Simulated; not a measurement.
# AlPO4 (P3_121): B_P, q = −1, part 2 of 2

One charge state (−1) of a substitutional impurity in AlPO4 (P3_121), run in a cell of 72 host atoms with 1 P taken out and 1 B put in.

Plane-wave PAW DFT, PBEsol; relaxation and single points of a defect supercell at fixed charge in a uniform background.

So far: The starting structure; Relaxation, PBEsol.

### 3. Levels and charges at this geometry

Level of this step: plane-wave PAW DFT, PBEsol; single point of a charged defect supercell on the structure relaxed with PBEsol.

Defect states can disperse in a cell of this size, so the energy is taken again at a 2×2×2 shifted mesh, on the relaxed structure. This run also reports how far each state near the gap is spread, and the spin density at the nuclei.

The sampling is now a 2×2×2 shifted mesh.

qm1_M1.point/input.yaml reads:

```yaml
crystal:
  checkpoint: "../qm1_M1.relax.run"
  host: checkpoint
total_charge: -1
basis:
  ecutwfc: 420
  xc_grid: 2
hamiltonian:
  xc: pbesol
kpoints:
  mp_grid: { grid: [2, 2, 2], shift: [0.5, 0.5, 0.5] }
magnetization:
  spin_polarized: true
  initial_magnetization: 1
  spin_locking: { lock_magnetization: hard }
scf:
  occupations: { method: fermi_dirac, width: 0.01 }
  max_iter: 80
output:
  forces: true
  eigenvalues: true
  charged_corrections:
    epsilon: [2.41, 2.41, 2.45]
    static_epsilon: 4.71
    defect_position: [0.26634, 0.26634, 0.5]
  eigenstates: { localisation: true }
  populations: true
  efg: {}
  band_densities: [{ bands: [v1, v1] }, { bands: [c1, c1] }]
  write_density: true
  write_potential: true
  volumetric_format: npy
checkpoint:
  read: "../qm1_M1.relax.run"
  write: "../qm1_M1.point.run"
  compress: false
  write_wavefunctions: false
  write_every: 100000
```

Run with:

```console
> dft run input.yaml --threads 4 --pin off --max-ram 7536MiB --backend cpu --events-out ev --progress --plain --runs-dir out
```

Numbers of over 12 decimals in the logs are rounded to 6 here.

Output:

```text
[...]
crystal.checkpoint: the structure is that of <dir>, a `relax` run, at its step 7: its result, under pbesol at a charge of -1 e; 72 atoms read, 0 with a starting moment; crystal.structure_sha256 for this input is
[...]
Crystal: 72 atoms, lattice volume = 946.487 Å³
Basis set: ecut = 420 eV, 18493 PW (Γ), exchange–correlation on 144×144×150 points (8 copies of the dense FFT grid, shifted against one another)
Bands: 264, of which v1, the nominal top of the filled ones, is band 192 counted from 1 (191 counted from 0)
Symmetry: 1 space group operations
[...]
k-points: 4 of 8 (time reversal used)
[...]
Stability of the state it starts from, as read at its close in the collinear treatment: not read negative (Ritz values of 1 − χ₀K, real part plus size of imaginary part, from 0.99 to 1.0, by its mixing steps under no symmetry); [...]
Starting moments: Σ|m| = 1 μB on 72 of 72 sites; this step starts from the density that it was given
[...]
iter 1 solved again at ethr=3.87e-7 eV; its pass at ethr=3.10e-3 eV (dr2=1.48e-3 eV) is discarded
[...]
SCF iter   8: F=-41570.272211 eV  HF=-41570.272211 eV  |F-HF|=2.05e-9  |Δ(HF+E_count)|=   6.32e-9  Δρ=8.51e-7 (↑3.63e-7 ↓8.51e-7)  dr2=1.15e-8  dr2_m=1.10e-9  M=1.000 μB ∫|m|=1.094 μB  ethr=2.02e-11  ⟨swp⟩=10.0  Hψ=11058  notcnv=0
SCF 1 converged in 8 iterations: F = -41570.272211 eV  dr2 = 1.15e-8
[...]
SCF converged after 8 iterations
[...]
Magnetization: 1.0000 μB (192.0000 up, 191.0000 down)
Absolute magnetization: 1.0958 μB (∫|ρ↑−ρ↓|, with the PAW one-centre terms)
[...]
Per-site moments (μB) at R_I (Å): [(-9.37415340133671e-5, 0.710092), (-9.408983261582577e-5, 0.710077), (-1.8856454903339013e-6, 0.717943), [... 69 left out ...]
Free energy (F): -41570.272211 eV
[...]
Internal energy: -41570.272209 eV  (E = F + TS)
E sigma→0 (E₀):  -41570.272210 eV
Entropy (-TS):   -0.000002 eV (-0.000 meV/atom)
Fermi energy:    3.309453 (↑ 5.420677, ↓ 3.309453) eV
[...]
--- Forces (eV/Å), atoms counted from 1 ---
  atom   1  Al     0.00001259     0.00090320    -0.00240134
  atom   2  Al     0.00223888     0.00028390     0.00263920
  [... 3 atoms left out ...]
  atom   6  B      0.00161933     0.00135868     0.00035463
  [... 1 atom left out ...]
  atom   8  O      0.00336115    -0.00440907     0.00355939
  [... 1 atom left out ...]
  atom  10  O     -0.00585665     0.00027050    -0.00303333
  [... 2 atoms left out ...]
  atom  13  O      0.00127106     0.00203675     0.00157130
  [... 4 atoms left out ...]
  atom  18  O      0.00187820     0.00138801    -0.00190710
  atom  19  Al    -0.00016425    -0.00312431    -0.00491029
  [... 6 atoms left out ...]
  atom  26  O     -0.00011800    -0.00082218     0.00079023
  [... 11 atoms left out ...]
  atom  38  Al    -0.00483825    -0.00116196     0.00512672
  [... 34 atoms left out ...]
  max |Σ_I F_I| component: 5.49e-5 eV/Å
--- PAW observables at the nuclei: V_zz in 10²¹ V/m², potentials from the cell's mean, atoms counted from 1 ---
  atom   1  Al V_zz =    -2.593321   η = 0.4958   by run symmetry: allowed
            electrostatic potential = -1225.562337 V   contact ρ = 10037.861077 e/Å³   contact ρ_s (e/Å³): all electrons -0.075761, valence -0.075381
  atom   2  Al V_zz =    -2.591334   η = 0.4967   by run symmetry: allowed
[...]
atom   6  B  V_zz =    -0.189068   η = 0.8751   by run symmetry: allowed
[...]
atom   8  O  V_zz =    -6.807246   η = 0.6224   by run symmetry: allowed
[...]
atom  10  O  V_zz =    -6.806033   η = 0.6233   by run symmetry: allowed
[...]
atom  13  O  V_zz =    -8.495659   η = 0.1071   by run symmetry: allowed
[...]
atom  18  O  V_zz =    -8.497856   η = 0.1074   by run symmetry: allowed
[...]
atom  19  Al V_zz =    -2.783096   η = 0.4746   by run symmetry: allowed
[...]
atom  26  O  V_zz =   +10.606979   η = 0.0817   by run symmetry: allowed
[...]
atom  38  Al V_zz =    -2.782245   η = 0.4754   by run symmetry: allowed
[...]
--- Charged-cell corrections in eV (Makov–Payne, q = -1.000 e, ε = [2.410, 2.410, 2.450] of the electrons, 4.710 with the ions) ---
[...]
E_corr1          = +0.857489  (monopole, q²α_M/2ε̄L, of the cell on which ε is isotropic)
  F Makov-Payne    = n/a  (the rows are of the electrons' constant alone; dft place-levels tells what screens the charge)
[...]
--- Band table (eV; the first three rows and the last of 8) ---
[...]
[... further k-points left out ...]
--- Löwdin populations: 72 sites ---
  site symbol       q [e]    m [muB]
     0     Al      1.6352    -0.0052
     1     Al      1.6352    -0.0052
  [... 3 atoms left out ...]
     5      B      2.4247    -0.0280
  [... 1 atom left out ...]
     7      O      6.6014     0.2102
  [... 1 atom left out ...]
     9      O      6.6015     0.2101
  [... 2 atoms left out ...]
    12      O      6.5706     0.2976
  [... 4 atoms left out ...]
    17      O      6.5706     0.2976
    18     Al      1.6388    -0.0023
  [... 6 atoms left out ...]
    25      O      6.7856     0.0009
  [... 11 atoms left out ...]
    37     Al      1.6388    -0.0023
  [... 34 atoms left out ...]
  spilling = 0.014119 (of n_electrons = 383.000000)
--- Band densities, each state counted as filled ---
  window                                       electrons  max residual (eV)  cut levels
  bands: [v1, v1]                    1.000000 + 1.000000             2.5e-4           0
  bands: [c1, c1]                    1.000000 + 1.000000             1.1e-4           0
```

It took 2.9 min on 4 threads of Arm Neoverse V2, shared host; peak memory 4.9 GiB.

Reading the cycles: dr2 is the Hartree energy of the density residual (eV), the measure of convergence; HF is the Harris–Foulkes estimate of the energy, which meets the free energy F at convergence.

Under PBEsol at a 2×2×2 shifted mesh the largest force component on this structure is 0.01 eV/Å.

States next to the filling edge at the first k-point, on the run's own zero (eigenstates.tsv). The participation number counts the atoms that a state is spread over, of 72; bands count from 0.

```tsv
spin	band	energy (eV)	occupation	participation	largest share on	share
down	185	1.893	1.00	13.1	O18	0.16
down	186	2.009	1.00	10.4	O18	0.18
down	187	2.132	1.00	6.3	O8	0.24
down	188	2.436	1.00	5.5	O10	0.26
down	189	3.095	1.00	4.8	O10	0.26
down	190	3.193	1.00	4.9	O8	0.24
down	191	3.425	0.00	4.7	O18	0.27
down	192	8.325	0.00	64.7	O61	0.02
down	193	8.977	0.00	54.8	O35	0.03
down	194	9.026	0.00	52.9	Al3	0.04
down	195	9.201	0.00	55.8	O66	0.04
up	186	1.810	1.00	23.7	O18	0.08
up	187	1.945	1.00	10.9	O8	0.15
up	188	2.180	1.00	5.0	O10	0.30
up	189	2.707	1.00	4.7	O13	0.28
up	190	2.739	1.00	5.0	O8	0.24
up	191	2.909	1.00	4.4	O8	0.30
up	192	8.317	0.00	65.0	O61	0.02
up	193	8.971	0.00	55.1	O35	0.03
up	194	9.017	0.00	53.5	Al3	0.04
up	195	9.193	0.00	56.0	O66	0.04
up	196	9.618	0.00	55.4	O44	0.04
```

Under PBEsol at the first k-point of a 2×2×2 shifted mesh, the highest filled state is spin down, spread over 5 of 72 atoms, and the lowest empty one, 0.23 eV above it, is spin down, spread over 5 of 72 atoms.

Löwdin populations of the atoms near the centre, and their excess over far atoms of the same element, which can also hold differences between inequivalent host sites (the log counts sites from 0):

```tsv
atom	distance from the centre (Å)	electrons	excess
B6	0.04	2.425	-
O18	1.44	6.571	-0.224
O13	1.45	6.571	-0.224
O10	1.48	6.601	-0.193
O8	1.48	6.601	-0.193
Al2	2.95	1.635	0.021
Al38	2.95	1.639	0.025
Al1	2.96	1.635	0.021
```

The largest moments in the atoms' spheres: O18 0.19, O13 0.19, O8 0.13, O10 0.13, B6 -0.01, O9 0.01 μB.

Isotropic hyperfine couplings from the contact spin densities (Fermi contact term with core polarisation, no dipolar part), the largest:

```tsv
atom	isotope	distance from the centre (Å)	contact spin density (e/Å³)	A (MHz)
B6	11B	0.04	-0.0790	-16.8
Al2	27Al	2.95	-0.0758	-13.1
Al1	27Al	2.96	-0.0758	-13.1
Al19	27Al	2.97	-0.0606	-10.5
Al38	27Al	2.95	-0.0606	-10.5
O18	17O	1.44	0.0877	-7.9
O13	17O	1.45	0.0877	-7.9
O8	17O	1.48	0.0384	-3.4
O10	17O	1.48	0.0383	-3.4
P24	31P	4.98	-0.00397	-1.1
```

Spin density in the ac plane at fractional y = 0.266, through the centre, with atoms of Al and P and B and O within 0.45 Å of it.

Ten even steps from '_' (-0.01 e/Å³) to '@' (0.26 e/Å³), each cell a mean:
```
________________________________________________________
________________________________________________________
________________________________________________________
________________________________________________________
________________________________________________________
________________________________________________________
________________________________________________________
________....____________________________________________
______..--**--__________________________________________
________==@@==__________________________________________
__________..________..====..____________________________
____________________..@@@@::____________________________
______________________....______________________________
________________________________________________________
________________________________________________________
________________________________________________________
________________________________________________________
________________________________________________________
________________________________________________________
________________________________________________________
________________________________________________________
________________________________________________________
________________________________________________________
________________________________________________________
```
Columns run along a (10.0 Å), rows up along c (11.0 Å). Atoms in or near the plane, at fractional coordinates: Al at (0.01, 0.66), Al at (0.26, 0.00), P at (0.00, 0.17), B at (0.27, 0.50), O at (0.42, 0.54), O at (0.43, 0.06), Al at (0.49, 0.66), Al at (0.76, 0.00), P at (0.50, 0.17), P at (0.76, 0.50), O at (0.92, 0.55), O at (0.93, 0.07).

Electrostatic potential energy in the ac plane at fractional y = 0.266, through the centre, with atoms of Al and P and B and O within 0.45 Å of it. With pseudopotentials it is smooth inside the atoms' cores, unlike the true potential.

Ten even steps from '0' (-45 eV) to '9' (10 eV), each cell a mean:
```
9999866765799999998667657999
9999986667899999999866678999
9999998889999999999988899999
9999999999999999999999999999
9999999999999999999999999999
8889999999999888999999999999
6678999999987666799999999987
6667999999986676689999999975
6667768999986676675589999876
6678535899866666774367786446
8899866457312688987531252016
9999972005312799998400024248
9999984116888999998510037899
9999998778999999999864578999
9999999999999999999998899999
9999999999999999999999999999
9999999999999999999999999999
7789999999999877899999999998
2368999999997423689999999874
0037899999985000378999999850
0045469999985100465799999751
5676468788621356765687886213
8998876666410489998766664114
9999866775655899998667757668
```
Columns run along a (10.0 Å; values clipped at the 3rd and 97th percentile), rows up along c (11.0 Å). Atoms in or near the plane, at fractional coordinates: Al at (0.01, 0.66), Al at (0.26, 0.00), P at (0.00, 0.17), B at (0.27, 0.50), O at (0.42, 0.54), O at (0.43, 0.06), Al at (0.49, 0.66), Al at (0.76, 0.00), P at (0.50, 0.17), P at (0.76, 0.50), O at (0.92, 0.55), O at (0.93, 0.07).

Valence density in the ac plane at fractional y = 0.266, through the centre, with atoms of Al and P and B and O within 0.45 Å of it. It is the smooth field of the valence electrons, not physical close to the nuclei.

Ten steps, logarithmic in the rise over the least value, from '_' (0.0 e/Å³) to '@' (5.9 e/Å³), each cell a mean:
```
..______..::......::------::..____....::......::------::
________..::::::::::....____________..::::::::::....____
__________..::::::....________________..::::::::..______
::::....____........______..::::..______..::::..______..
====--::________________..::----::..________________..::
====--::..______________::--====--..________________..--
------::......________..::--------::....____________..::
....::----==--::..__....::....::----====--..____....::::
....--==******==::..::----::..::==++####++--::::--====--
--::--++##%%##++--==++##**++--::==**%%%%##++==++##%%##**
==::::==++****++++**%%@@@@**==::--==**##**++++**%%@@@@##
--....::--==++==++**%%@@%%**--....::==++==::==**##%%%%**
..______::--==++++++++**++--..____..::========++++++==--
________..--==++==--::::::..________..--==++==--::::..__
________..::--==--::..______________..::------::..______
::::....__..::::::..______..::::....__....::::..____....
====--..____....________::--====--::______________..::--
**++==::..____________..--==****==::..____________..--++
****==--::..__________::--++****++--::..__________::--++
====++++++==::..____..--========++++==--::..____::--====
==++**####**==::..::==++****====++**##**==::..::==++****
++==++######++--::==**%%@@%%++==++**##**++--::==**%%@@##
==----==++++==::::++##@@@@%%++----==++++==::::++##@@@@##
--....::----::....--**####**--....::----::....--++####++
```
Columns run along a (10.0 Å), rows up along c (11.0 Å). Atoms in or near the plane, at fractional coordinates: Al at (0.01, 0.66), Al at (0.26, 0.00), P at (0.00, 0.17), B at (0.27, 0.50), O at (0.42, 0.54), O at (0.43, 0.06), Al at (0.49, 0.66), Al at (0.76, 0.00), P at (0.50, 0.17), P at (0.76, 0.50), O at (0.92, 0.55), O at (0.93, 0.07).

From the caveats of place-levels on the PBEsol run of this state at a 2×2×2 shifted mesh, each cut to its opening words:

- charge −1 (1 μB): its alignment with the host at atomic sites is doubtful: the mean over the far sites moves by -0.0704 eV from their farther parts to their nearer, more than [...]
- charge −1 (1 μB): its displacements don't fall off away from the defect: farther atoms stand 0.065 Å off the host's places

### 4. Outcome

| Item | Value |
| --- | --- |
| charge | −1 |
| total moment | 1.00 μB, locked in the input |
| energy gained in the first finished relaxation of this state as set up | 3.74 eV, from the randomly displaced start |
| largest displacement from the ideal sites | 0.16 Å |
| neighbours of B6 | O 1.46, O 1.46, O 1.47, O 1.47, Al 2.95, Al 2.95, Al 2.97, Al 2.97 Å |
| correction by place-levels, image charge and alignment (PBEsol) | 0.52 eV |
| move of B6 off its site | 0.04 Å |
| highest filled state at the first k-point | spin down, spread over 5 of 72 atoms |
| lowest empty state at the first k-point | 0.23 eV above it, spin down, spread over 5 of 72 atoms |
| largest moment in an atom's sphere | 0.19 μB on O18; 1 other comes within a tenth of that |
| largest contact hyperfine coupling | -16.8 MHz (11B, B6) |

**Reading.** At charge −1 the cell relaxes by 3.74 eV from its start (a figure that depends in part on that start) in its first finished relaxation; after the last one (PBEsol) atoms stand up to 0.16 Å from the ideal sites; at the first k-point the highest filled state is spread over 5 of 72 atoms and the lowest empty one lies 0.23 eV above it. place-levels (PBEsol) holds charge −1 at 1 μB, and puts (0/−1) at 1.38 eV and (−1/−2) at 3.11 eV above the valence top, with a gap of 5.66 eV. The energy fell by 3.745 eV from the randomly displaced start; against the sites as typed, Al1 ends farthest off, by 0.16 Å, once the mean shift is taken out. Against a neutral run at the same places, place-levels reads the difference in charge as narrow (1.12 Å where it is widest against the cell, wide from 1.49 Å); the carrier so read can be that of either run. What this leaves open: PBEsol makes the gap too small and tends to spread out bound carriers.

[Logs are printed without paths, hosts, clocks, repeated set-up lines and the standing remarks that a program may print on its own settings, such as how far it seeks lower states.]

[Hosts, paths, dates, database ids (printed as entryN), source tags and the programs' standing remarks are cut or masked in the printed files.]

[A defect's name tells the site on which it was built; relaxed atoms can leave that site.]

[For some hosts the program warned that the k-mesh of the response run may be too coarse for force constants and the static dielectric constant; such warnings are not shown here.]
